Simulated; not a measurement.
# V_Be-P_C (+1) in a 81-atom cell of Be2C (Fm-3m)

One charge state (+1) of a complex in Be2C (Fm-3m), run in a cell of 81 host atoms with 1 site emptied and P put on another atom's site.

Main program and level: unnamed code; plane-wave PAW DFT, PBE; relaxation and single points of a defect supercell at fixed charge in a uniform background.

## (1) The structure

The cell holds 80 atoms: 53 Be, 26 C and 1 P. Its edges and angles: a = 9.182 Å, b = 9.182 Å, c = 9.182 Å, α = 60.0°, β = 60.0°, γ = 60.0°. It derives from Be2C (space group Fm-3m). Nearest the centre at fractional (0.375, 0.542, 0.375): P50 at 0.94 Å, Be13 at 1.79 Å, Be37 at 1.79 Å, Be10 at 1.79 Å, Be49 at 2.36 Å, Be46 at 2.36 Å, Be23 at 2.36 Å, C44 at 2.36 Å. The cell carries charge +1.

Structure file:

```xyz
80
Lattice="0.0000 6.4926 6.4926 6.4926 0.0000 6.4926 6.4926 6.4926 0.0000" Properties=species:S:1:pos:R:3 pbc="T T T"
Be    3.2463    3.2463    3.2463
Be    1.0821    1.0821    1.0821
C     0.0000    0.0000    0.0000
Be    5.4105    5.4105    3.2463
Be    3.2463    3.2463    1.0821
C     2.1642    2.1642    0.0000
Be    7.5747    7.5747    3.2463
Be    5.4105    5.4105    1.0821
C     4.3284    4.3284    0.0000
Be    5.4105    3.2463    5.4105
Be    3.2463    1.0821    3.2463
C     2.1642    0.0000    2.1642
Be    7.5747    5.4105    5.4105
Be    5.4105    3.2463    3.2463
C     4.3284    2.1642    2.1642
Be    9.7389    7.5747    5.4105
Be    7.5747    5.4105    3.2463
C     6.4926    4.3284    2.1642
Be    7.5747    3.2463    7.5747
Be    5.4105    1.0821    5.4105
C     4.3284    0.0000    4.3284
Be    9.7389    5.4105    7.5747
Be    7.5747    3.2463    5.4105
C     6.4926    2.1642    4.3284
Be   11.9031    7.5747    7.5747
Be    9.7389    5.4105    5.4105
C     8.6568    4.3284    4.3284
Be    3.2463    5.4105    5.4105
Be    1.0821    3.2463    3.2463
C     0.0000    2.1642    2.1642
Be    5.4105    7.5747    5.4105
Be    3.2463    5.4105    3.2463
C     2.1642    4.3284    2.1642
Be    7.5747    9.7389    5.4105
Be    5.4105    7.5747    3.2463
C     4.3284    6.4926    2.1642
Be    5.4105    5.4105    7.5747
Be    3.2463    3.2463    5.4105
C     2.1642    2.1642    4.3284
Be    7.5747    7.5747    7.5747
C     4.3284    4.3284    4.3284
Be    9.7389    9.7389    7.5747
Be    7.5747    7.5747    5.4105
C     6.4926    6.4926    4.3284
Be    7.5747    5.4105    9.7389
Be    5.4105    3.2463    7.5747
C     4.3284    2.1642    6.4926
Be    9.7389    7.5747    9.7389
Be    7.5747    5.4105    7.5747
P     6.4926    4.3284    6.4926
Be   11.9031    9.7389    9.7389
Be    9.7389    7.5747    7.5747
C     8.6568    6.4926    6.4926
Be    3.2463    7.5747    7.5747
Be    1.0821    5.4105    5.4105
C     0.0000    4.3284    4.3284
Be    5.4105    9.7389    7.5747
Be    3.2463    7.5747    5.4105
C     2.1642    6.4926    4.3284
Be    7.5747   11.9031    7.5747
Be    5.4105    9.7389    5.4105
C     4.3284    8.6568    4.3284
Be    5.4105    7.5747    9.7389
Be    3.2463    5.4105    7.5747
C     2.1642    4.3284    6.4926
Be    7.5747    9.7389    9.7389
Be    5.4105    7.5747    7.5747
C     4.3284    6.4926    6.4926
Be    9.7389   11.9031    9.7389
Be    7.5747    9.7389    7.5747
C     6.4926    8.6568    6.4926
Be    7.5747    7.5747   11.9031
Be    5.4105    5.4105    9.7389
C     4.3284    4.3284    8.6568
Be    9.7389    9.7389   11.9031
Be    7.5747    7.5747    9.7389
C     6.4926    6.4926    8.6568
Be   11.9031   11.9031   11.9031
Be    9.7389    9.7389    9.7389
C     8.6568    8.6568    8.6568
```

Screening for the image-charge correction: ε∞ = 6.98, ε0 = 14.93, computed on the host (DFPT, PBE).

The cell's shortest repeat is 9.2 Å.

## (2) Relaxation, PBE

Random displacements of about 0.05 Å break the site symmetry at the start, so that the relaxation can reach a distorted minimum if there is one. Forces are taken at the zone centre alone. The cell holds 1 electron fewer than the neutral one, with a uniform background that keeps it neutral on the whole.

A first try with fixed occupations did not converge (60 cycles in all, 21 s). This run has a Fermi–Dirac width of 0.01 eV.

Contents of qp1.relax_smeared/input.yaml:

```yaml
crystal:
  lattice:
    - [0.0, 2.16419706, 2.16419706]
    - [2.16419706, 0.0, 2.16419706]
    - [2.16419706, 2.16419706, 0.0]
  atoms:
    - { symbol: Be, position: [0.75, 0.75, 0.75] }
    - { symbol: Be, position: [0.25, 0.25, 0.25] }
    - { symbol: C, position: [0.0, 0.0, 0.0] }
  supercell: [3, 3, 3]
  defects: [{ vacancy: 40 }, { substitution: { at: 50, symbol: P } }]
total_charge: 1
basis:
  ecutwfc: 420
  xc_grid: 2
hamiltonian:
  xc: pbe
kpoints:
  mp_grid: { grid: [1, 1, 1] }
scf:
  occupations: { method: fermi_dirac, width: 0.01 }
  max_iter: 60
output:
  forces: true
  charged_corrections:
    epsilon: 6.98
    static_epsilon: 14.93
    defect_position: [0.375, 0.541667, 0.375]
relax:
  f_tol: 0.02
  max_steps: 80
  random_displacement: { amplitude: 0.05, seed: 9413 }
checkpoint:
  write: "../qp1.relax_smeared.run"
  compress: false
  write_wavefunctions: true
  write_every: 100000
```

Launch:

```console
dft run input.yaml --threads 2 --pin off --max-ram 3768MiB --backend cpu --events-out ev --progress --plain --runs-dir out
```

Numbers of over 12 decimals in the logs are rounded to 6 here.

The log of the run:

```text
[... repeated set-up lines and file paths are left out, and long positions are rounded to six places ...]
Engine: dft, aarch64-unknown-linux-gnu
Pseudopotentials: kind: paw
Pseudopotential: Be, paw, valence charge 2, recommended cutoff 420 eV (normal), Be.paw
Pseudopotential: C, paw, valence charge 4, recommended cutoff 420 eV (normal), C.paw
Pseudopotential: P, paw, valence charge 5, recommended cutoff 420 eV (normal), P.paw
Functional definition: PBE
  parameter kappa = 0.804
  parameter beta = 0.066725
  exchange = pbe_x(kappa = kappa, mu = beta*pi^2/3)
  correlation = pbe_c(beta = beta)
Crystal: 80 atoms, lattice volume = 547.374 Å³
Basis set: ecut = 420 eV, 10777 PW (Γ), exchange–correlation on 128×128×128 points (8 copies of the dense FFT grid, shifted against one another)
Bands: 187, of which v1, the nominal top of the filled ones, is band 107 counted from 1 (106 counted from 0)
Symmetry: 1 space group operations
k-points: 1
Non-local potential: Be, projectors of the file, l = 0: 2, l = 1: 2, l = 2: 1
Non-local potential: C, projectors of the file, l = 0: 2, l = 1: 2, l = 2: 1
Non-local potential: P, projectors of the file, l = 0: 2, l = 1: 2, l = 2: 2
PAW form: soft (Blöchl's): semilocal exchange-correlation on the pseudo side does not see the compensation charge
PAW one-centre angular grid: Be, 110 points (default); XC on 64 Gauss nodes
PAW one-centre angular grid: C, 110 points (default); XC on 64 Gauss nodes
PAW one-centre angular grid: P, 110 points (default); XC on 64 Gauss nodes
Initial density: superposition of atomic densities (neutral atoms scaled as one to the charged cell's electrons: chi_scale 0, normalization atom), corrected by the library's trained network
Initial wavefunctions: pseudopotential atomic-orbital guess
Functional: x = pbe(κ = 0.804, μ = 0.219515), c = pbe(β = 0.066725)
SCF iter   1: F=—  HF=-12206.919165 eV  |F-HF|=—  |Δ(HF+E_count)|=         —  Δρ=1.21e-2  dr2=1.04e0  ethr=1.77e-3  ⟨swp⟩=10.0  Hψ=1125  notcnv=0  defer=42
preconditioner: auto → Resta (q_TF=auto, 2.333 Å⁻¹)  ε∞=4.3  [insulator: Δε(μ)=0.087 eV  Ē_g=12.861 eV  σ=0.010 eV  W_gap=0.97  n_scr=112 (ndim 8)  ℏωp=23.2 eV  f_vac=0.000  D(μ)=5.00/eV (n_scr^D=14)  ε∞_Penn≈4.3]
SCF iter   2: F=—  HF=-12206.693546 eV  |F-HF|=—  |Δ(HF+E_count)|=   2.26e-1  Δρ=4.22e-3  dr2=1.40e-1  ethr=4.87e-4  ⟨swp⟩=2.0  Hψ=273  notcnv=0  defer=65
SCF iter   3: F=—  HF=-12206.660924 eV  |F-HF|=—  |Δ(HF+E_count)|=   3.26e-2  Δρ=1.37e-3  dr2=8.20e-3  ethr=6.54e-5  ⟨swp⟩=2.0  Hψ=198  notcnv=0  defer=73
SCF iter   4: F=—  HF=-12206.662006 eV  |F-HF|=—  |Δ(HF+E_count)|=   1.08e-3  Δρ=1.58e-3  dr2=9.49e-3  ethr=3.83e-6  ⟨swp⟩=2.0  Hψ=215  notcnv=0  defer=73
SCF iter   5: F=—  HF=-12206.660788 eV  |F-HF|=—  |Δ(HF+E_count)|=   1.22e-3  Δρ=4.68e-4  dr2=8.34e-4  ethr=3.83e-6  ⟨swp⟩=1.0  Hψ=187  notcnv=0  defer=73
SCF iter   6: F=—  HF=-12206.660692 eV  |F-HF|=—  |Δ(HF+E_count)|=   9.59e-5  Δρ=6.28e-5  dr2=1.42e-5  ethr=3.90e-7  ⟨swp⟩=2.0  Hψ=115  notcnv=0  defer=73
SCF iter   7: F=-12206.660690 eV  HF=-12206.660694 eV  |F-HF|=3.67e-6  |Δ(HF+E_count)|=   1.44e-6  Δρ=4.08e-5  dr2=6.44e-6  ethr=4.67e-9  ⟨swp⟩=4.0  Hψ=407  notcnv=0
SCF 1 converged in 7 iterations: F = -12206.660690 eV  dr2 = 6.44e-6
  greatest PAW one-centre occupation: 0.810 electrons in one spin orbital (limit 2), on the P atom at site 49 (counted from 0), in its partial waves of l = 0
relax step   1: F+E_penalty+E_count = -12206.66068997 eV  Δ(F+E_penalty+E_count) = +0.000e0 eV  max|allowed force component| = 3.571e0 eV/Å  Δτ_max = 0.0000 Å  (7 SCF iters, dr2 threshold 1.00e-5 eV, accepted)
[... the SCF cycles and remarks between the steps are left out from here to the last step ...]
relax step   2: F+E_penalty+E_count = -12209.87704765 eV  Δ(F+E_penalty+E_count) = -3.216e0 eV  max|allowed force component| = 1.949e0 eV/Å  Δτ_max = 0.1156 Å  (6 SCF iters, dr2 threshold 1.00e-4 eV, accepted)
relax step   3: F+E_penalty+E_count = -12211.18261279 eV  Δ(F+E_penalty+E_count) = -1.306e0 eV  max|allowed force component| = 4.965e-1 eV/Å  Δτ_max = 0.2000 Å  (6 SCF iters, dr2 threshold 1.00e-4 eV, accepted)
relax step   4: F+E_penalty+E_count = -12210.85804771 eV  Δ(F+E_penalty+E_count) = +3.246e-1 eV  max|allowed force component| = 7.249e-1 eV/Å  Δτ_max = 0.1453 Å  (6 SCF iters, dr2 threshold 1.60e-5 eV, rejected (line search))
relax step   5: F+E_penalty+E_count = -12211.27905352 eV  Δ(F+E_penalty+E_count) = -9.644e-2 eV  max|allowed force component| = 1.182e-1 eV/Å  Δτ_max = 0.0510 Å  (7 SCF iters, accepted)
relax step   6: F+E_penalty+E_count = -12211.24271492 eV  Δ(F+E_penalty+E_count) = +3.634e-2 eV  max|allowed force component| = 2.627e-1 eV/Å  Δτ_max = 0.0277 Å  (6 SCF iters, dr2 threshold 8.73e-7 eV, rejected (line search))
relax step   7: F+E_penalty+E_count = -12211.28597546 eV  Δ(F+E_penalty+E_count) = -6.922e-3 eV  max|allowed force component| = 4.890e-2 eV/Å  Δτ_max = 0.0127 Å  (6 SCF iters, accepted)
relax step   8: F+E_penalty+E_count = -12211.28524714 eV  Δ(F+E_penalty+E_count) = +7.283e-4 eV  max|allowed force component| = 3.717e-2 eV/Å  Δτ_max = 0.0080 Å  (6 SCF iters, rejected (line search))
SCF iter   1: F=—  HF=-12211.287044 eV  |F-HF|=—  |Δ(HF+E_count)|=         —  Δρ=8.27e-4  dr2=3.14e-3  ethr=1.61e-5  ⟨swp⟩=4.0  Hψ=421  notcnv=0  defer=73
SCF iter   2: F=—  HF=-12211.286304 eV  |F-HF|=—  |Δ(HF+E_count)|=   7.41e-4  Δρ=2.75e-4  dr2=4.31e-4  ethr=1.47e-6  ⟨swp⟩=1.0  Hψ=216  notcnv=0  defer=73
SCF iter   3: F=—  HF=-12211.286147 eV  |F-HF|=—  |Δ(HF+E_count)|=   1.56e-4  Δρ=5.15e-5  dr2=1.18e-5  ethr=2.01e-7  ⟨swp⟩=3.0  Hψ=263  notcnv=0  defer=73
SCF iter   4: F=—  HF=-12211.286681 eV  |F-HF|=—  |Δ(HF+E_count)|=   5.33e-4  Δρ=6.17e-6  dr2=1.57e-7  ethr=5.50e-9  ⟨swp⟩=2.0  Hψ=221  notcnv=0  defer=73
iter 5 did not close the SCF: its close was put off for the readings that it lacked (scf_convergence_deferred on its scf_iter line)
SCF iter   5: F=-12211.286681 eV  HF=-12211.286681 eV  |F-HF|=3.02e-10  |Δ(HF+E_count)|=   1.73e-8  Δρ=1.12e-6  dr2=5.19e-9  ethr=7.34e-11  ⟨swp⟩=2.0  Hψ=197  notcnv=0  defer=73
SCF iter   6: F=-12211.286681 eV  HF=-12211.286681 eV  |F-HF|=1.09e-11  |Δ(HF+E_count)|=  6.40e-10  Δρ=1.99e-7  dr2=1.97e-10  ethr=2.43e-12  ⟨swp⟩=1.0  Hψ=403  notcnv=0
SCF 9 converged in 6 iterations: F = -12211.286681 eV  dr2 = 1.97e-10
relax step   9: F+E_penalty+E_count = -12211.28668084 eV  Δ(F+E_penalty+E_count) = -7.054e-4 eV  max|allowed force component| = 6.530e-3 eV/Å  Δτ_max = 0.0039 Å  (6 SCF iters, accepted)
NSCF: frozen V_eff on 1 k-points
the band table was solved once a step of the walk had ended and its energy, with any forces and stress, was formed, with the checks that follow a solve (1032 applications of the Hamiltonian). They found nothing against the state; [...]
SCF converged after 6 iterations
Free energy (F): -12211.286681 eV
Harris-Foulkes:  -12211.286681 eV  (|F-HF|=1.09e-11)
Internal energy: -12211.284945 eV  (E = F + TS)
E sigma→0 (E₀):  -12211.285813 eV
Entropy (-TS):   -0.001736 eV (-0.022 meV/atom)
Fermi energy:    9.804776 eV
--- Per-component energies (eV) ---
  E_band       = 697.901651
  E_kinetic    = 3641.091025
  E_local      = -2377.845581  (includes V_loc(G=0)·N_el)
  E_nonlocal   = 950.850049
  E_hartree    = 753.393154
  E_xc         = -2398.421850
  E_vxc        = -2764.736316  (∫ρ·V_xc dr)
  E_paw        = -6308.881459  (= ΣΔE_a)
  E_vpaw       = -258.244126  (= ΣTr[D̂ρ^β])
  E_aug_tail   = 0.000192  (compensation charges beyond the density's cutoff)
  E_ewald      = -6471.470475
  E_smearing   = -0.001736  (= −TS)
  E_closure    = 0.000000  (closes the sum)
  E_deformation_potential = 19.594535  (in the stress; not in F)
  Σ components = -12211.286681   (vs F -12211.286681, Δ=0.00e0)
--- Forces (eV/Å), atoms counted from 1 ---
  atom   1  Be    -0.00144917    -0.00151355    -0.00103194
  atom   2  Be     0.00412051     0.00011822    -0.00172314
  [... 7 atoms left out ...]
  atom  10  Be    -0.00080707     0.00011232    -0.00052940
  [... 2 atoms left out ...]
  atom  13  Be     0.00091416    -0.00152470     0.00283964
  [... 9 atoms left out ...]
  atom  23  Be     0.00075641    -0.00021298     0.00100062
  [... 13 atoms left out ...]
  atom  37  Be     0.00330019    -0.00257097     0.00099553
  [... 3 atoms left out ...]
  atom  41  C      0.00185699     0.00090638     0.00571139
  [... 2 atoms left out ...]
  atom  44  C      0.00069603     0.00157156     0.00256005
  [... 1 atom left out ...]
  atom  46  Be    -0.00135789     0.00226501     0.00046121
  [... 2 atoms left out ...]
  atom  49  Be     0.00067931     0.00110253     0.00248162
  atom  50  P     -0.00010276    -0.00152068    -0.00397498
  [... 17 atoms left out ...]
  atom  68  C      0.00074212     0.00036555    -0.00133075
  [... 12 atoms left out ...]
  max |Σ_I F_I| component: 5.87e-6 eV/Å
--- Charged-cell corrections in eV (Makov–Payne, q = +1.000 e, ε = 14.930) ---
  F (periodic)     = -12211.286681  (uncorrected; the corrections below are reported, never added to it)
  E_corr1          = +0.170271  (monopole, q²α_M/2εL)
  F Makov-Payne    = -12211.116410  (F + E_corr1; no measured alignment; for a localised charge, not one spread in a band: unchecked)
  no potential alignment in this run, which stands beside a crystal: run the host's input off dft write-host-input, and read the two finished runs by dft place-levels (neither reads a slab, a wire or a sheet, whose cell leaves a vacuum)
--- Band table (eV) ---
  k-point 0: bands = ["-5.3920", "-3.7687", "-3.7611", "-3.7586", [... 179 left out ...] "19.9065", "19.9171", "19.9534", "20.0489"]
--- Relaxed structure (9 steps of the walk, 6 accepted, 0 SCFs on fresh bases) ---
  F+E_penalty+E_count = -12211.28668084 eV   max|allowed force component| = 6.530e-3 eV/Å
  atoms:
    - { symbol: Be, position: [0.252891, 0.247379, 0.248550] }
    - { symbol: Be, position: [0.081704, 0.083757, 0.083013] }
    [... 7 atoms left out ...]
    - { symbol: Be, position: [0.248049, 0.567345, 0.244033] }
    [... 2 atoms left out ...]
    - { symbol: Be, position: [0.248033, 0.567322, 0.607725] }
    [... 9 atoms left out ...]
    - { symbol: Be, position: [0.061653, 0.755641, 0.424906] }
    [... 13 atoms left out ...]
    - { symbol: Be, position: [0.611893, 0.570340, 0.242445] }
    [... 3 atoms left out ...]
    - { symbol: C, position: [0.326985, 0.328132, 0.326703] }
    [... 2 atoms left out ...]
    - { symbol: C, position: [0.326994, 0.328137, 0.685289] }
    [... 1 atom left out ...]
    - { symbol: Be, position: [0.420828, 0.755781, 0.065095] }
    [... 2 atoms left out ...]
    - { symbol: Be, position: [0.420823, 0.755773, 0.425420] }
    - { symbol: P, position: [0.339571, 0.649764, 0.338904] }
    [... 17 atoms left out ...]
    - { symbol: C, position: [0.682903, 0.330450, 0.326881] }
    [... 12 atoms left out ...]
```

Run time: 46 s. Hardware: 2 threads of Arm Neoverse V1, shared host; peak memory 0.69 GiB.

The steps of the relaxation:

```csv
step,energy less that of the first step (eV),largest force component (eV/Å)
1,0.0000,3.5705
2,-3.2164,1.9486
3,-4.5219,0.4965
4,-4.1974,0.7249
5,-4.6184,0.1182
6,-4.5820,0.2627
7,-4.6253,0.0489
8,-4.6246,0.0372
9,-4.6260,0.0065
```

Relaxation steps 4, 6, 8 were tried and not accepted.

The atoms that moved most (Å, from the sites as typed, ahead of the random displacement, the mean shift of all atoms taken out):

```csv
atom,dx,dy,dz,length
Be37,-0.135,0.135,0.098,0.214
Be4,-0.003,0.004,0.207,0.207
Be13,0.053,0.144,-0.120,0.195
Be10,-0.144,-0.053,-0.120,0.195
Be23,0.089,-0.089,-0.108,0.165
Be28,0.147,0.001,0.003,0.147
Be31,-0.001,-0.147,0.003,0.147
C41,-0.078,-0.086,-0.078,0.140
```

The largest force component ends at 0.0065 eV/Å, within the tolerance of 0.02 eV/Å. The energy fell by 4.63 eV, counted from the randomly displaced start.

The atoms nearest to the centre after the run:

```csv
atom,distance (Å)
P50,0.810
Be10,1.925
Be13,1.928
Be37,1.971
C68,2.465
C41,2.483
Be46,2.485
C44,2.486
Be49,2.488
Be23,2.505
```

(Continued in part 2 of 2.)

[Logs are printed without paths, hosts, clocks, repeated set-up lines and the standing remarks that a program may print on its own settings, such as how far it seeks lower states.]

[Hosts, paths, dates, database ids (printed as entryN), source tags and the programs' standing remarks are cut or masked in the printed files.]

[A defect's name tells the site on which it was built; relaxed atoms can leave that site.]

[For some hosts the program warned that the k-mesh of the response run may be too coarse for force constants and the static dielectric constant; such warnings are not shown here.]
